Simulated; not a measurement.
# Charge state +1 of V_Ca-P_O in CaO (Fm-3m), part 2 of 3

Wanted: the geometry of V_Ca-P_O at charge +1 in CaO (Fm-3m), and the states that it brings. We take a cell of 32 host atoms with 1 site emptied and P put on another atom's site.

Plane-wave PAW DFT, PBEsol; relaxation and single points of a defect supercell at fixed charge in a uniform background.

So far. Step 2 (Relaxing the atoms, PBEsol): After 60 cycles the residual stands at 2.7e-4, against 0.18 at cycle 31 and a least value of 1.6e-4. The cap of 60 cycles in the input ended the loop.

### 3. Relaxing the atoms

Level of this step: plane-wave PAW DFT, PBEsol; relaxation of all atoms of a defect supercell at fixed charge in a uniform background.

Random displacements of about 0.05 Å break the site symmetry at the start, so that the relaxation can reach a distorted minimum if there is one. Forces are taken at one point at (¼, ¼, ¼). The cell holds 1 electron fewer than the neutral one, with a uniform background that keeps it neutral on the whole.

The mend: a small smearing, so that levels that cross can share an electron.

File qp1.relax_smeared/input.yaml:

```yaml
crystal:
  lattice:
    - [-4.76713815, 4.76713815, 4.76713815]
    - [4.76713815, -4.76713815, 4.76713815]
    - [4.76713815, 4.76713815, -4.76713815]
  atoms:
    - { symbol: Ca, position: [0.0, 0.0, 0.0] }
    - { symbol: Ca, position: [0.0, 0.25, 0.75] }
    - { symbol: Ca, position: [0.0, 0.5, 0.5] }
    - { symbol: Ca, position: [0.0, 0.75, 0.25] }
    - { symbol: Ca, position: [0.25, 0.0, 0.75] }
    - { symbol: Ca, position: [0.25, 0.25, 0.5] }
    - { symbol: Ca, position: [0.25, 0.5, 0.25] }
    - { symbol: Ca, position: [0.25, 0.75, 0.0] }
    - { symbol: Ca, position: [0.5, 0.0, 0.5] }
    - { symbol: Ca, position: [0.5, 0.25, 0.25] }
    - { symbol: Ca, position: [0.5, 0.5, 0.0] }
    - { symbol: Ca, position: [0.5, 0.75, 0.75] }
    - { symbol: Ca, position: [0.75, 0.0, 0.25] }
    - { symbol: Ca, position: [0.75, 0.25, 0.0] }
    - { symbol: Ca, position: [0.75, 0.5, 0.75] }
    - { symbol: Ca, position: [0.75, 0.75, 0.5] }
    - { symbol: O, position: [0.0, 0.0, 0.5] }
    - { symbol: O, position: [0.0, 0.25, 0.25] }
    - { symbol: O, position: [0.0, 0.5, 0.0] }
    - { symbol: O, position: [0.0, 0.75, 0.75] }
    - { symbol: O, position: [0.25, 0.0, 0.25] }
    - { symbol: O, position: [0.25, 0.25, 0.0] }
    - { symbol: O, position: [0.25, 0.5, 0.75] }
    - { symbol: O, position: [0.25, 0.75, 0.5] }
    - { symbol: O, position: [0.5, 0.0, 0.0] }
    - { symbol: O, position: [0.5, 0.25, 0.75] }
    - { symbol: O, position: [0.5, 0.5, 0.5] }
    - { symbol: O, position: [0.5, 0.75, 0.25] }
    - { symbol: O, position: [0.75, 0.0, 0.75] }
    - { symbol: O, position: [0.75, 0.25, 0.5] }
    - { symbol: O, position: [0.75, 0.5, 0.25] }
    - { symbol: O, position: [0.75, 0.75, 0.0] }
  supercell: [1, 1, 1]
  defects: [{ vacancy: 6 }, { substitution: { at: 17, symbol: P } }]
total_charge: 1
basis:
  ecutwfc: 420
  xc_grid: 2
hamiltonian:
  xc: pbesol
kpoints:
  mp_grid: { grid: [1, 1, 1], shift: [0.25, 0.25, 0.25] }
scf:
  occupations: { method: fermi_dirac, width: 0.01 }
  max_iter: 60
output:
  forces: true
  charged_corrections:
    epsilon: 3.86
    static_epsilon: 15.74
    defect_position: [0.125, 0.375, 0.25]
relax:
  f_tol: 0.02
  max_steps: 80
  random_displacement: { amplitude: 0.05, seed: 8870 }
checkpoint:
  write: "../qp1.relax_smeared.run"
  compress: false
  write_wavefunctions: true
  write_every: 100000
```

Launch:

```bash
$ dft run input.yaml --threads 2 --pin off --max-ram 3768MiB --backend cpu --events-out ev --progress --plain --runs-dir out
```

Numbers of over 12 decimals in the logs are rounded to 6 here.

Log:

```text
[...]
Crystal: 31 atoms, lattice volume = 433.344 Å³
Basis set: ecut = 420 eV, 8391 PW (Γ), exchange–correlation on 120×120×120 points (8 copies of the dense FFT grid, shifted against one another)
Bands: 153, of which v1, the nominal top of the filled ones, is band 122 counted from 1 (121 counted from 0)
Symmetry: 1 space group operations
k-points: 1
[...]
SCF iter   1: F=—  HF=-36109.658218 eV  |F-HF|=—  |Δ(HF+E_count)|=         —  Δρ=2.39e-2  dr2=1.07e1  ethr=1.77e-3  ⟨swp⟩=9.0  Hψ=693  notcnv=0  defer=17
[...]
SCF iter  25: F=-36108.230078 eV  HF=-36108.230086 eV  |F-HF|=7.56e-6  |Δ(HF+E_count)|=   1.05e-6  Δρ=3.53e-5  dr2=9.53e-6  ethr=4.10e-9  ⟨swp⟩=3.0  Hψ=328  notcnv=0
SCF 1 converged in 25 iterations: F = -36108.230078 eV  dr2 = 9.53e-6
[...]
relax step   1: F+E_penalty+E_count = -36108.23007832 eV  Δ(F+E_penalty+E_count) = +0.000e0 eV  max|allowed force component| = 5.132e0 eV/Å  Δτ_max = 0.0000 Å  (25 SCF iters, dr2 threshold 1.00e-5 eV, accepted)
[... the SCF cycles and remarks between the steps are left out from here to the last step ...]
relax step   2: F+E_penalty+E_count = -36111.22261147 eV  Δ(F+E_penalty+E_count) = -2.993e0 eV  max|allowed force component| = 1.981e0 eV/Å  Δτ_max = 0.1965 Å  (22 SCF iters, dr2 threshold 1.00e-4 eV, accepted)
relax step   3: F+E_penalty+E_count = -36111.94520530 eV  Δ(F+E_penalty+E_count) = -7.226e-1 eV  max|allowed force component| = 1.841e0 eV/Å  Δτ_max = 0.1948 Å  (21 SCF iters, dr2 threshold 1.00e-4 eV, accepted)
relax step   4: F+E_penalty+E_count = -36112.37967968 eV  Δ(F+E_penalty+E_count) = -4.345e-1 eV  max|allowed force component| = 2.044e0 eV/Å  Δτ_max = 0.1951 Å  (20 SCF iters, dr2 threshold 1.00e-4 eV, accepted)
relax step   5: F+E_penalty+E_count = -36112.83390346 eV  Δ(F+E_penalty+E_count) = -4.542e-1 eV  max|allowed force component| = 2.066e0 eV/Å  Δτ_max = 0.1952 Å  (15 SCF iters, dr2 threshold 1.00e-4 eV, accepted)
relax step   6: F+E_penalty+E_count = -36113.28102804 eV  Δ(F+E_penalty+E_count) = -4.471e-1 eV  max|allowed force component| = 1.847e0 eV/Å  Δτ_max = 0.1952 Å  (10 SCF iters, dr2 threshold 1.00e-4 eV, accepted)
relax step   7: F+E_penalty+E_count = -36113.71511771 eV  Δ(F+E_penalty+E_count) = -4.341e-1 eV  max|allowed force component| = 1.662e0 eV/Å  Δτ_max = 0.2000 Å  (14 SCF iters, dr2 threshold 1.00e-4 eV, accepted)
relax step   8: F+E_penalty+E_count = -36114.22774678 eV  Δ(F+E_penalty+E_count) = -5.126e-1 eV  max|allowed force component| = 2.899e0 eV/Å  Δτ_max = 0.2000 Å  (16 SCF iters, dr2 threshold 1.00e-4 eV, accepted)
relax step   9: F+E_penalty+E_count = -36115.12359193 eV  Δ(F+E_penalty+E_count) = -8.958e-1 eV  max|allowed force component| = 4.387e0 eV/Å  Δτ_max = 0.1970 Å  (6 SCF iters, dr2 threshold 1.00e-4 eV, accepted)
relax step  10: F+E_penalty+E_count = -36116.07733422 eV  Δ(F+E_penalty+E_count) = -9.537e-1 eV  max|allowed force component| = 3.713e0 eV/Å  Δτ_max = 0.1950 Å  (6 SCF iters, dr2 threshold 1.00e-4 eV, accepted)
relax step  11: F+E_penalty+E_count = -36116.90033458 eV  Δ(F+E_penalty+E_count) = -8.230e-1 eV  max|allowed force component| = 2.493e0 eV/Å  Δτ_max = 0.1962 Å  (6 SCF iters, dr2 threshold 1.00e-4 eV, accepted)
relax step  12: F+E_penalty+E_count = -36117.56596864 eV  Δ(F+E_penalty+E_count) = -6.656e-1 eV  max|allowed force component| = 1.001e0 eV/Å  Δτ_max = 0.1970 Å  (6 SCF iters, dr2 threshold 1.00e-4 eV, accepted)
relax step  13: F+E_penalty+E_count = -36118.11063522 eV  Δ(F+E_penalty+E_count) = -5.447e-1 eV  max|allowed force component| = 5.007e-1 eV/Å  Δτ_max = 0.1950 Å  (7 SCF iters, dr2 threshold 1.00e-4 eV, accepted)
relax step  14: F+E_penalty+E_count = -36118.17330329 eV  Δ(F+E_penalty+E_count) = -6.267e-2 eV  max|allowed force component| = 5.235e-1 eV/Å  Δτ_max = 0.0277 Å  (5 SCF iters, dr2 threshold 4.04e-5 eV, accepted)
relax step  15: F+E_penalty+E_count = -36118.14250020 eV  Δ(F+E_penalty+E_count) = +3.080e-2 eV  max|allowed force component| = 1.549e0 eV/Å  Δτ_max = 0.1402 Å  (7 SCF iters, dr2 threshold 6.86e-5 eV, rejected (line search))
relax step  16: F+E_penalty+E_count = -36118.25748967 eV  Δ(F+E_penalty+E_count) = -8.419e-2 eV  max|allowed force component| = 1.724e-1 eV/Å  Δτ_max = 0.0701 Å  (9 SCF iters, accepted)
relax step  17: F+E_penalty+E_count = -36118.26529116 eV  Δ(F+E_penalty+E_count) = -7.801e-3 eV  max|allowed force component| = 3.736e-2 eV/Å  Δτ_max = 0.0322 Å  (6 SCF iters, dr2 threshold 3.22e-6 eV, accepted)
SCF iter   1: F=—  HF=-36118.264941 eV  |F-HF|=—  |Δ(HF+E_count)|=         —  Δρ=4.25e-4  dr2=6.15e-4  ethr=2.40e-6  ⟨swp⟩=6.0  Hψ=420  notcnv=0  defer=26
[...]
SCF iter   6: F=-36118.265586 eV  HF=-36118.265586 eV  |F-HF|=1.34e-8  |Δ(HF+E_count)|=   1.73e-9  Δρ=3.40e-6  dr2=3.95e-8  ethr=4.10e-11  ⟨swp⟩=5.0  Hψ=449  notcnv=0
SCF 18 converged in 6 iterations: F = -36118.265586 eV  dr2 = 3.95e-8
relax step  18: F+E_penalty+E_count = -36118.26558603 eV  Δ(F+E_penalty+E_count) = -2.949e-4 eV  max|allowed force component| = 6.346e-3 eV/Å  Δτ_max = 0.0053 Å  (6 SCF iters, accepted)
NSCF: frozen V_eff on 1 k-points
the band table was solved once a step of the walk had ended and its energy, with any forces and stress, was formed, with the checks that follow a solve (690 applications of the Hamiltonian). They found nothing against the state; [...]
SCF converged after 6 iterations
Free energy (F): -36118.265586 eV
[...]
Internal energy: -36118.265586 eV  (E = F + TS)
E sigma→0 (E₀):  -36118.265586 eV
Fermi energy:    10.525380 eV
[...]
--- Forces (eV/Å), atoms counted from 1 ---
  atom   1  Ca     0.00395811    -0.00303389    -0.00001513
  atom   2  Ca     0.00279473     0.00263063     0.00120935
  atom   3  Ca    -0.00282244    -0.00115256     0.00240626
  atom   4  Ca    -0.00257638     0.00432182     0.00125784
  atom   5  Ca    -0.00094166     0.00124783    -0.00002092
  atom   6  Ca    -0.00091371    -0.00288751     0.00264738
  atom   7  Ca    -0.00195705     0.00001987    -0.00156466
  atom   8  Ca    -0.00163665    -0.00133024    -0.00340227
  atom   9  Ca     0.00418633    -0.00258128     0.00105751
  atom  10  Ca    -0.00006447    -0.00218345    -0.00128328
  atom  11  Ca    -0.00306885    -0.00304057     0.00104800
  atom  12  Ca     0.00034920     0.00043548     0.00005204
  atom  13  Ca    -0.00305891     0.00428619    -0.00001343
  atom  14  Ca     0.00110178    -0.00069510    -0.00011696
  atom  15  Ca    -0.00105948    -0.00162264    -0.00334390
  atom  16  O     -0.00028946     0.00024168     0.00044613
  atom  17  P      0.00107089     0.00115878    -0.00334306
  atom  18  O      0.00166911     0.00098156    -0.00093962
  atom  19  O     -0.00259399    -0.00169298    -0.00107855
  atom  20  O      0.00043378    -0.00038216    -0.00009055
  atom  21  O      0.00083933     0.00174581    -0.00100986
  atom  22  O     -0.00060068    -0.00055249    -0.00047194
  atom  23  O      0.00276462     0.00634572     0.00159920
  atom  24  O     -0.00196268     0.00042712     0.00066562
  atom  25  O     -0.00141922    -0.00306642    -0.00077131
  atom  26  O      0.00630306     0.00306552     0.00178708
  atom  27  O      0.00007561     0.00030178     0.00175097
  atom  28  O     -0.00070012    -0.00073407     0.00045870
  atom  29  O      0.00030236    -0.00049689     0.00056272
  atom  30  O     -0.00042752     0.00044555    -0.00019411
  atom  31  O      0.00022970    -0.00221378     0.00074243
  max |Σ_I F_I| component: 3.17e-5 eV/Å
--- Charged-cell corrections in eV (Makov–Payne, q = +1.000 e, ε = 15.740) ---
  F (periodic)     = -36118.265586  (uncorrected; the corrections below are reported, never added to it)
  E_corr1          = +0.174598  (monopole, q²α_M/2εL)
  F Makov-Payne    = -36118.090988  (F + E_corr1; no measured alignment; for a localised charge, not one spread in a band: unchecked)
  no potential alignment in this run, which stands beside a crystal: run the host's input off dft write-host-input, and read the two finished runs by dft place-levels (neither reads a slab, a wire or a sheet, whose cell leaves a vacuum)
--- Band table (eV) ---
[...]
--- Relaxed structure (18 steps of the walk, 17 accepted, 0 SCFs on fresh bases) ---
  F+E_penalty+E_count = -36118.26558603 eV   max|allowed force component| = 6.346e-3 eV/Å
  atoms:
    - { symbol: Ca, position: [0.000105, -0.012481, -0.010275] }
    - { symbol: Ca, position: [-0.000771, 0.249143, 0.766243] }
    - { symbol: Ca, position: [-0.013532, 0.494138, 0.511832] }
    - { symbol: Ca, position: [-0.015526, 0.734079, 0.236243] }
    - { symbol: Ca, position: [0.241949, -0.012008, 0.745629] }
    - { symbol: Ca, position: [0.244223, 0.236374, 0.511829] }
    - { symbol: Ca, position: [0.242144, 0.734799, 0.009276] }
    - { symbol: Ca, position: [0.499049, -0.010312, 0.492853] }
    - { symbol: Ca, position: [0.484167, 0.234393, 0.236246] }
    - { symbol: Ca, position: [0.484881, 0.492059, 0.009281] }
    - { symbol: Ca, position: [0.501640, 0.751554, 0.772470] }
    - { symbol: Ca, position: [0.744936, -0.005146, 0.252037] }
    - { symbol: Ca, position: [0.737598, 0.250019, -0.010281] }
    - { symbol: Ca, position: [0.738076, 0.491867, 0.745627] }
    - { symbol: Ca, position: [0.739775, 0.748961, 0.492850] }
    - { symbol: O, position: [-0.003547, -0.009665, 0.497608] }
    - { symbol: P, position: [0.251602, 0.501522, 0.323952] }
    - { symbol: O, position: [-0.033942, 0.492619, -0.020644] }
    - { symbol: O, position: [-0.011757, 0.740231, 0.742977] }
    - { symbol: O, position: [0.242070, -0.007966, 0.252320] }
    - { symbol: O, position: [0.242705, 0.215980, -0.020638] }
    - { symbol: O, position: [0.242320, 0.492234, 0.756481] }
    - { symbol: O, position: [0.247816, 0.699367, 0.483608] }
    - { symbol: O, position: [0.499322, -0.002495, 0.001064] }
    - { symbol: O, position: [0.490315, 0.238147, 0.742977] }
    - { symbol: O, position: [0.449442, 0.497728, 0.483601] }
    - { symbol: O, position: [0.522941, 0.772859, 0.252617] }
    - { symbol: O, position: [0.743982, -0.006106, 0.754280] }
    - { symbol: O, position: [0.740423, 0.246368, 0.497611] }
    - { symbol: O, position: [0.742119, 0.491987, 0.252321] }
    - { symbol: O, position: [0.747591, 0.749239, 0.001070] }
```

Run time: 3.9 min. Hardware: 2 threads of Arm Neoverse N1, shared host; peak memory 0.71 GiB; 7.6 min of CPU time.

The steps of the relaxation:

```
step  energy less that of the first step (eV)  largest force component (eV/Å)
   1                                   0.0000                          5.1323
   2                                  -2.9925                          1.9811
   3                                  -3.7151                          1.8413
   4                                  -4.1496                          2.0436
   5                                  -4.6038                          2.0665
   6                                  -5.0509                          1.8466
   7                                  -5.4850                          1.6617
   8                                  -5.9977                          2.8988
   9                                  -6.8935                          4.3870
  10                                  -7.8473                          3.7130
  11                                  -8.6703                          2.4935
  12                                  -9.3359                          1.0007
  13                                  -9.8806                          0.5007
  14                                  -9.9432                          0.5235
  15                                  -9.9124                          1.5487
  16                                 -10.0274                          0.1724
  17                                 -10.0352                          0.0374
  18                                 -10.0355                          0.0063
```

Relaxation step 15 was tried and not accepted.

The atoms that moved most (Å, from the sites as typed, ahead of the random displacement, the mean shift of all atoms taken out):

| atom | dx | dy | dz | length |
| --- | --- | --- | --- | --- |
| P17 | 0.351 | 0.351 | 2.051 | 2.110 |
| O26 | 0.150 | -0.311 | -0.169 | 0.384 |
| O23 | -0.311 | 0.150 | -0.169 | 0.384 |
| O18 | 0.027 | -0.227 | -0.094 | 0.247 |
| O21 | -0.227 | 0.027 | -0.094 | 0.247 |
| O27 | 0.010 | 0.010 | 0.211 | 0.211 |
| Ca11 | 0.105 | 0.105 | -0.087 | 0.172 |
| Ca6 | 0.017 | 0.091 | -0.144 | 0.171 |

The relaxed structure:

```xyz
31
Lattice="-4.7671 4.7671 4.7671 4.7671 -4.7671 4.7671 4.7671 4.7671 -4.7671" Properties=species:S:1:pos:R:3 pbc="T T T"
Ca   -0.1090    0.0110   -0.0100
Ca    4.8442    2.4614   -2.4688
Ca    4.8601    0.0198   -0.1489
Ca    4.6997   -2.4473    2.2992
Ca    2.3439    4.7652   -2.4584
Ca    2.4025    2.4774   -0.1489
Ca    2.3928   -2.3043    4.6130
Ca   -0.0787    4.7777   -0.0196
Ca   -0.0645    2.3169    2.2993
Ca    0.0785    0.0100    4.6130
Ca    4.8738    2.4911    2.2917
Ca   -2.3743    4.7772    2.3252
Ca   -2.3734    2.2753    4.7571
Ca    2.3808    4.7282    2.3088
Ca    2.3933    2.3057    4.7475
O     2.3430    2.4013   -2.4352
P     2.7357    0.3529    2.0459
O     2.4118   -2.6086    2.2850
O     7.1267   -0.0430   -0.0691
O     0.0109    2.3948   -0.0868
O    -0.2258    0.0290    2.2850
O     4.7976    2.4149   -0.1045
O     4.4580    0.1528    2.2099
O    -2.3872    2.3973    2.3634
O     2.3398    4.7440   -0.0692
O     2.5356    2.0752    2.2099
O     2.3957    0.0129    4.9730
O     0.0200    7.1715   -0.0782
O     0.0169    4.7274    2.3320
O     0.0104    2.3953    4.6803
O     0.0130   -0.0028    7.1305
```

The largest force component ends at 0.0063 eV/Å, within the tolerance of 0.02 eV/Å. The energy fell by 10.04 eV, counted from the randomly displaced start.

Neighbours of the ideal centre at the end:

```
atom  distance (Å)
 P17         0.989
 O23         2.316
 O26         2.316
Ca13         2.766
 Ca1         2.767
 Ca3         2.816
 Ca6         2.817
 O18         2.829
 O21         2.829
```

Among the atoms that came to bonding distance: O23–P17 1.74 Å (from 3.37); O26–P17 1.74 Å (from 3.37).

(Part 2 of 3 ends here.)

[Logs are printed without paths, hosts, clocks, repeated set-up lines and the standing remarks that a program may print on its own settings, such as how far it seeks lower states.]

[Hosts, paths, dates, database ids (printed as entryN), source tags and the programs' standing remarks are cut or masked in the printed files.]

[A defect's name tells the site on which it was built; relaxed atoms can leave that site.]

[For some hosts the program warned that the k-mesh of the response run may be too coarse for force constants and the static dielectric constant; such warnings are not shown here.]
